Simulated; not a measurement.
# Charge state 0 of V_O (site 2) in ZrO2 (Pca2_1)

Aim: the structure, spin and electronic states of V_O (site 2) in ZrO2 (Pca2_1) with charge 0. The model is a cell of 96 host atoms with 1 O taken out.

Method: plane-wave PAW DFT, PBEsol; relaxation and single points of a defect supercell.

## Step 1: Set-up

The cell holds 95 atoms: 32 Zr and 63 O. Its edges and angles: a = 10.514 Å, b = 11.386 Å, c = 10.141 Å, α = 90.0°, β = 90.0°, γ = 62.5°. It derives from ZrO2 (space group Pca2_1). Nearest the centre at fractional (0.269, 0.731, 0.500): Zr4 at 2.13 Å, Zr32 at 2.13 Å, Zr29 at 2.24 Å, Zr1 at 2.25 Å, O41 at 2.53 Å, O33 at 2.54 Å, O9 at 2.54 Å, O90 at 2.66 Å.

Known beforehand: the electronic dielectric constant, (5.41, 5.73, 5.43), and the static one, (22.67, 29.02, 27.41), from a response run on this crystal (DFPT, PBEsol) at that run's own cell.

The cell's shortest repeat is 10.1 Å.

## Step 2: Geometry, PBEsol

Each atom starts 0.05 Å or so off its site in a random direction. Forces are taken at one point at (¼, ¼, ¼).

The input, q0.relax/input.yaml:

```yaml
crystal:
  lattice:
    - [5.25687232, 0.0, 0.0]
    - [5.25687232, 10.1001496, 0.0]
    - [0.0, 0.0, 5.07055471]
  atoms:
    - { symbol: Zr, position: [0.16486166, 0.86641349, 0.74732522] }
    - { symbol: Zr, position: [0.66486166, 0.36641349, 0.74732522] }
    - { symbol: Zr, position: [0.39768863, 0.13358651, 0.74732522] }
    - { symbol: Zr, position: [0.89768863, 0.63358651, 0.74732522] }
    - { symbol: Zr, position: [0.33513834, 0.63358651, 0.24732522] }
    - { symbol: Zr, position: [0.83513834, 0.13358651, 0.24732522] }
    - { symbol: Zr, position: [0.10231137, 0.36641349, 0.24732522] }
    - { symbol: Zr, position: [0.60231137, 0.86641349, 0.24732522] }
    - { symbol: O, position: [0.500915, 0.73094175, 0.50007719] }
    - { symbol: O, position: [1.000915, 0.23094175, 0.50007719] }
    - { symbol: O, position: [0.40211746, 0.96502243, 0.60859858] }
    - { symbol: O, position: [0.90211746, 0.46502243, 0.60859858] }
    - { symbol: O, position: [0.33216231, 0.53497757, 0.60859858] }
    - { symbol: O, position: [0.83216231, 0.03497757, 0.60859858] }
    - { symbol: O, position: [0.4627985, 0.26905825, 0.50007719] }
    - { symbol: O, position: [0.9627985, 0.76905825, 0.50007719] }
    - { symbol: O, position: [0.16783769, 0.96502243, 0.10859858] }
    - { symbol: O, position: [0.66783769, 0.46502243, 0.10859858] }
    - { symbol: O, position: [-0.000915, 0.76905825, 7.719e-05] }
    - { symbol: O, position: [0.499085, 0.26905825, 7.719e-05] }
    - { symbol: O, position: [0.09788254, 0.53497757, 0.10859858] }
    - { symbol: O, position: [0.59788254, 0.03497757, 0.10859858] }
    - { symbol: O, position: [0.0372015, 0.23094175, 7.719e-05] }
    - { symbol: O, position: [0.5372015, 0.73094175, 7.719e-05] }
  supercell: [2, 1, 2]
  defects: [{ vacancy: 47 }]
basis:
  ecutwfc: 420
  xc_grid: 2
hamiltonian:
  xc: pbesol
  pseudopotentials: { kind: paw, paw: { folder: soft_1 }, xc_functional: pbe }
kpoints:
  mp_grid: { grid: [1, 1, 1], shift: [0.25, 0.25, 0.25] }
scf:
  occupations: { method: fixed }
  max_iter: 60
output:
  forces: true
  charged_corrections:
    epsilon: [5.41, 5.73, 5.43]
    static_epsilon: [22.67, 29.02, 27.41]
relax:
  f_tol: 0.02
  max_steps: 80
  random_displacement: { amplitude: 0.05, seed: 4617 }
checkpoint:
  write: "../q0.relax.run"
  compress: false
  write_wavefunctions: true
  write_every: 100000
```

Command:

```
$ dft run input.yaml --threads 8 --pin off --max-ram 15073MiB --backend cpu --events-out ev --progress --plain --runs-dir out
```

Numbers of over 12 decimals in the logs are rounded to 6 here.

The log of the run:

```text
[... repeated set-up lines and file paths are left out, and long positions are rounded to six places ...]
Engine: dft, aarch64-unknown-linux-gnu
Pseudopotentials: kind: paw
Pseudopotential: Zr, paw, valence charge 12, recommended cutoff 420 eV (normal), soft_1/Zr.paw
Pseudopotential: O, paw, valence charge 6, recommended cutoff 420 eV (normal), soft_1/O.paw
Functional definition: PBEsol
  exchange = pbesol_x
  correlation = pbesol_c
Crystal: 95 atoms, lattice volume = 1076.888 Å³
Basis set: ecut = 420 eV, 21045 PW (Γ), exchange–correlation on 144×160×144 points (8 copies of the dense FFT grid, shifted against one another)
Bands: 476, of which v1, the nominal top of the filled ones, is band 381 counted from 1 (380 counted from 0)
Symmetry: 1 space group operations
k-points: 1
Non-local potential: Zr, projectors of the file, l = 0: 3, l = 1: 2, l = 2: 2, l = 3: 1
Non-local potential: O, projectors of the file, l = 0: 2, l = 1: 2, l = 2: 1
PAW form: soft (Blöchl's): semilocal exchange-correlation on the pseudo side does not see the compensation charge
PAW frozen core: Zr, regenerated for the run's functional, and the local potential with it (the file was generated under x = pbe(κ = 0.804, μ = 0.219515), c = pbe(β = 0.066725))
PAW frozen core: O, regenerated for the run's functional, and the local potential with it (the file was generated under x = pbe(κ = 0.804, μ = 0.219515), c = pbe(β = 0.066725))
PAW one-centre angular grid: Zr, 590 points (default); XC on 64 Gauss nodes
PAW one-centre angular grid: O, 110 points (default); XC on 64 Gauss nodes
Initial density: superposition of atomic densities (chi_scale 0.1, normalization cell, long waves kept (reshape's long-wave potential 0.30 eV rms))
Initial wavefunctions: pseudopotential atomic-orbital guess
Functional: x = pbesol(κ = 0.804, μ = 0.123457), c = pbesol(β = 0.046)
SCF iter   1: F=—  HF=-167620.617093 eV  |F-HF|=—  |Δ(HF+E_count)|=         —  Δρ=5.28e-2  dr2=2.82e1  ethr=3.10e-3  ⟨swp⟩=4.0  Hψ=1452  notcnv=0  defer=92
preconditioner: auto → Resta (q_TF=auto, 2.575 Å⁻¹)  ε∞=4.2  [insulator: Δε(μ)=1.865 eV  Ē_g=16.712 eV  n_scr=320 (ndim 8)  ℏωp=29.9 eV  f_vac=0.000  ε∞_Penn≈4.2]
SCF iter   2: F=—  HF=-167618.441587 eV  |F-HF|=—  |Δ(HF+E_count)|=    2.18e0  Δρ=3.08e-2  dr2=8.32e0  ethr=3.10e-3  ⟨swp⟩=2.0  Hψ=513  notcnv=0  defer=91
SCF iter   3: F=—  HF=-167618.008189 eV  |F-HF|=—  |Δ(HF+E_count)|=   4.33e-1  Δρ=1.25e-2  dr2=1.72e0  ethr=1.09e-3  ⟨swp⟩=2.0  Hψ=705  notcnv=0  defer=91
SCF iter   4: F=—  HF=-167617.725065 eV  |F-HF|=—  |Δ(HF+E_count)|=   2.83e-1  Δρ=3.51e-3  dr2=1.04e-1  ethr=2.26e-4  ⟨swp⟩=3.0  Hψ=642  notcnv=0  defer=93
SCF iter   5: F=—  HF=-167617.751582 eV  |F-HF|=—  |Δ(HF+E_count)|=   2.65e-2  Δρ=1.12e-3  dr2=1.18e-2  ethr=1.36e-5  ⟨swp⟩=3.0  Hψ=588  notcnv=0  defer=93
SCF iter   6: F=—  HF=-167617.757367 eV  |F-HF|=—  |Δ(HF+E_count)|=   5.78e-3  Δρ=7.80e-4  dr2=5.30e-3  ethr=1.55e-6  ⟨swp⟩=2.0  Hψ=640  notcnv=0  defer=93
SCF iter   7: F=—  HF=-167617.758491 eV  |F-HF|=—  |Δ(HF+E_count)|=   1.12e-3  Δρ=1.67e-4  dr2=2.34e-4  ethr=6.96e-7  ⟨swp⟩=2.0  Hψ=684  notcnv=0  defer=93
SCF iter   8: F=—  HF=-167617.758667 eV  |F-HF|=—  |Δ(HF+E_count)|=   1.76e-4  Δρ=3.82e-5  dr2=1.69e-5  ethr=3.07e-8  ⟨swp⟩=2.0  Hψ=707  notcnv=0  defer=93
SCF iter   9: F=-167617.758673 eV  HF=-167617.758675 eV  |F-HF|=1.95e-6  |Δ(HF+E_count)|=   7.53e-6  Δρ=2.05e-5  dr2=3.91e-6  ethr=1.31e-9  ⟨swp⟩=4.0  Hψ=1365  notcnv=0
SCF 1 converged in 9 iterations: F = -167617.758673 eV  dr2 = 3.91e-6
  greatest PAW one-centre occupation: 0.996 electrons in one spin orbital (limit 2), on the Zr atom at site 47 (counted from 0), in its partial waves of l = 0
relax step   1: F+E_penalty+E_count = -167617.75867291 eV  Δ(F+E_penalty+E_count) = +0.000e0 eV  max|allowed force component| = 1.865e0 eV/Å  Δτ_max = 0.0000 Å  (9 SCF iters, dr2 threshold 1.00e-5 eV, accepted)
[... the SCF cycles and remarks between the steps are left out from here to the last step ...]
relax step   2: F+E_penalty+E_count = -167619.09019400 eV  Δ(F+E_penalty+E_count) = -1.332e0 eV  max|allowed force component| = 9.172e-1 eV/Å  Δτ_max = 0.1178 Å  (6 SCF iters, dr2 threshold 1.00e-4 eV, accepted)
relax step   3: F+E_penalty+E_count = -167619.77184859 eV  Δ(F+E_penalty+E_count) = -6.817e-1 eV  max|allowed force component| = 1.813e-1 eV/Å  Δτ_max = 0.0822 Å  (6 SCF iters, dr2 threshold 5.26e-5 eV, accepted)
relax step   4: F+E_penalty+E_count = -167619.78784879 eV  Δ(F+E_penalty+E_count) = -1.600e-2 eV  max|allowed force component| = 1.717e-1 eV/Å  Δτ_max = 0.0592 Å  (7 SCF iters, dr2 threshold 2.05e-6 eV, accepted)
relax step   5: F+E_penalty+E_count = -167619.79910950 eV  Δ(F+E_penalty+E_count) = -1.126e-2 eV  max|allowed force component| = 5.638e-2 eV/Å  Δτ_max = 0.0292 Å  (6 SCF iters, dr2 threshold 1.84e-6 eV, accepted)
relax step   6: F+E_penalty+E_count = -167619.80017591 eV  Δ(F+E_penalty+E_count) = -1.066e-3 eV  max|allowed force component| = 5.055e-2 eV/Å  Δτ_max = 0.0091 Å  (7 SCF iters, accepted)
relax step   7: F+E_penalty+E_count = -167619.80039956 eV  Δ(F+E_penalty+E_count) = -2.237e-4 eV  max|allowed force component| = 2.372e-2 eV/Å  Δτ_max = 0.0068 Å  (6 SCF iters, accepted)
SCF iter   1: F=—  HF=-167619.799354 eV  |F-HF|=—  |Δ(HF+E_count)|=         —  Δρ=1.50e-4  dr2=1.54e-4  ethr=2.02e-7  ⟨swp⟩=5.0  Hψ=907  notcnv=0  defer=93
SCF iter   2: F=—  HF=-167619.799329 eV  |F-HF|=—  |Δ(HF+E_count)|=   2.51e-5  Δρ=7.52e-5  dr2=3.35e-5  ethr=2.02e-8  ⟨swp⟩=3.0  Hψ=769  notcnv=0  defer=87
SCF iter   3: F=—  HF=-167619.800641 eV  |F-HF|=—  |Δ(HF+E_count)|=   1.31e-3  Δρ=3.15e-5  dr2=7.95e-6  ethr=4.39e-9  ⟨swp⟩=2.0  Hψ=650  notcnv=0  defer=87
SCF iter   4: F=—  HF=-167619.800640 eV  |F-HF|=—  |Δ(HF+E_count)|=   1.30e-6  Δρ=6.60e-6  dr2=3.88e-7  ethr=1.04e-9  ⟨swp⟩=2.0  Hψ=635  notcnv=0  defer=87
SCF iter   5: F=-167619.800640 eV  HF=-167619.800640 eV  |F-HF|=7.77e-9  |Δ(HF+E_count)|=   1.62e-8  Δρ=1.80e-6  dr2=3.15e-8  ethr=1.31e-11  ⟨swp⟩=4.0  Hψ=1592  notcnv=0
SCF 8 converged in 5 iterations: F = -167619.800640 eV  dr2 = 3.15e-8
relax step   8: F+E_penalty+E_count = -167619.80063982 eV  Δ(F+E_penalty+E_count) = -2.403e-4 eV  max|allowed force component| = 2.455e-3 eV/Å  Δτ_max = 0.0026 Å  (5 SCF iters, accepted)
NSCF: frozen V_eff on 1 k-points
the band table was solved once a step of the walk had ended and its energy, with any forces and stress, was formed, with the checks that follow a solve (1955 applications of the Hamiltonian). They found nothing against the state; [...]
SCF converged after 5 iterations
Free energy (F): -167619.800640 eV
Harris-Foulkes:  -167619.800640 eV  (|F-HF|=7.77e-9)
Internal energy: -167619.800640 eV  (E = F + TS)
E sigma→0 (E₀):  -167619.800640 eV
Fermi energy:    13.471737 eV
--- Per-component energies (eV) ---
  E_band       = -2489.473375
  E_kinetic    = 20779.633800
  E_local      = -36849.175002  (includes V_loc(G=0)·N_el)
  E_nonlocal   = 5668.446264
  E_hartree    = 12646.697841
  E_xc         = -9429.010389
  E_vxc        = -11628.040768  (∫ρ·V_xc dr)
  E_paw        = -102981.352713  (= ΣΔE_a)
  E_vpaw       = -5753.783800  (= ΣTr[D̂ρ^β])
  E_aug_tail   = 0.048133  (compensation charges beyond the density's cutoff)
  E_ewald      = -57462.614784
  E_core_change = 7.526210  (= ΣΔE_core)
  E_smearing   = -0.000000  (= −TS)
  E_closure    = -0.000000  (closes the sum)
  Σ components = -167619.800640   (vs F -167619.800640, Δ=0.00e0)
--- Forces (eV/Å), atoms counted from 1 ---
  atom   1  Zr    -0.00082744     0.00048207    -0.00044903
  atom   2  Zr    -0.00033514     0.00103103    -0.00018783
  [... 1 atom left out ...]
  atom   4  Zr     0.00103669     0.00010183     0.00046604
  [... 4 atoms left out ...]
  atom   9  O      0.00107795     0.00042667    -0.00010604
  [... 19 atoms left out ...]
  atom  29  Zr     0.00043977     0.00031168     0.00046120
  [... 2 atoms left out ...]
  atom  32  Zr     0.00001256     0.00016569     0.00093609
  atom  33  O     -0.00020346    -0.00016652     0.00056336
  [... 7 atoms left out ...]
  atom  41  O     -0.00113532     0.00108748    -0.00083406
  [... 1 atom left out ...]
  atom  43  O     -0.00029741     0.00096054    -0.00008584
  [... 46 atoms left out ...]
  atom  90  O     -0.00078226     0.00075762    -0.00028803
  [... 1 atom left out ...]
  atom  92  O      0.00059057     0.00019876     0.00049487
  [... 3 atoms left out ...]
  max |Σ_I F_I| component: 6.87e-5 eV/Å
--- Band table (eV) ---
  k-point 0: bands = ["-36.3610", "-36.3504", "-36.3455", "-36.3344", [... 468 left out ...] "17.8140", "17.8740", "17.9031", "17.9636"]
--- Relaxed structure (8 steps of the walk, 8 accepted, 0 SCFs on fresh bases) ---
  F+E_penalty+E_count = -167619.80063982 eV   max|allowed force component| = 2.455e-3 eV/Å
  atoms:
    - { symbol: Zr, position: [0.082299, 0.867106, 0.374965] }
    - { symbol: Zr, position: [0.332946, 0.366126, 0.372501] }
    [... 1 atom left out ...]
    - { symbol: Zr, position: [0.446960, 0.634195, 0.373997] }
    [... 4 atoms left out ...]
    - { symbol: O, position: [0.251642, 0.727728, 0.258540] }
    [... 19 atoms left out ...]
    - { symbol: Zr, position: [0.166256, 0.630475, 0.625626] }
    [... 2 atoms left out ...]
    - { symbol: Zr, position: [0.302973, 0.865845, 0.620738] }
    - { symbol: O, position: [0.251799, 0.730083, 0.743142] }
    [... 7 atoms left out ...]
    - { symbol: O, position: [0.086253, 0.960788, 0.556082] }
    [... 1 atom left out ...]
    - { symbol: O, position: [0.006026, 0.765249, 0.499937] }
    [... 46 atoms left out ...]
    - { symbol: O, position: [0.496916, 0.769323, 0.500077] }
    [... 1 atom left out ...]
    - { symbol: O, position: [0.543222, 0.538115, 0.557046] }
    [... 3 atoms left out ...]
```

Wall time 1.8 min (8 threads of Arm Neoverse V2, shared host); peak memory 3 GiB.

Relaxation path:

```
step  energy less that of the first step (eV)  largest force component (eV/Å)
   1                                   0.0000                          1.8649
   2                                  -1.3315                          0.9172
   3                                  -2.0132                          0.1813
   4                                  -2.0292                          0.1717
   5                                  -2.0404                          0.0564
   6                                  -2.0415                          0.0506
   7                                  -2.0417                          0.0237
   8                                  -2.0420                          0.0025
```

The atoms that moved most (Å, from the sites as typed, ahead of the random displacement, the mean shift of all atoms taken out):

```
atom      dx      dy      dz  length
  O9   0.000  -0.027   0.084   0.088
 O33   0.014  -0.003  -0.072   0.073
 O42   0.023   0.044  -0.045   0.067
 O43   0.053  -0.033  -0.003   0.062
 O92  -0.039   0.037   0.026   0.060
 O61   0.014   0.039   0.024   0.047
 O41   0.007  -0.037   0.016   0.041
Zr29  -0.025  -0.026   0.018   0.041
```

The largest force component ends at 0.0025 eV/Å, within the tolerance of 0.02 eV/Å. The energy fell by 2.04 eV, counted from the randomly displaced start.

The atoms nearest to the centre after the run:

```
atom  distance (Å)
 Zr4         2.111
Zr32         2.122
 Zr1         2.246
Zr29         2.286
  O9         2.457
 O33         2.472
 O41         2.493
 O43         2.603
 O90         2.631
```

[end of part 1 of 2]

[Logs are printed without paths, hosts, clocks, repeated set-up lines and the standing remarks that a program may print on its own settings, such as how far it seeks lower states.]

[Hosts, paths, dates, database ids (printed as entryN), source tags and the programs' standing remarks are cut or masked in the printed files.]

[A defect's name tells the site on which it was built; relaxed atoms can leave that site.]

[For some hosts the program warned that the k-mesh of the response run may be too coarse for force constants and the static dielectric constant; such warnings are not shown here.]
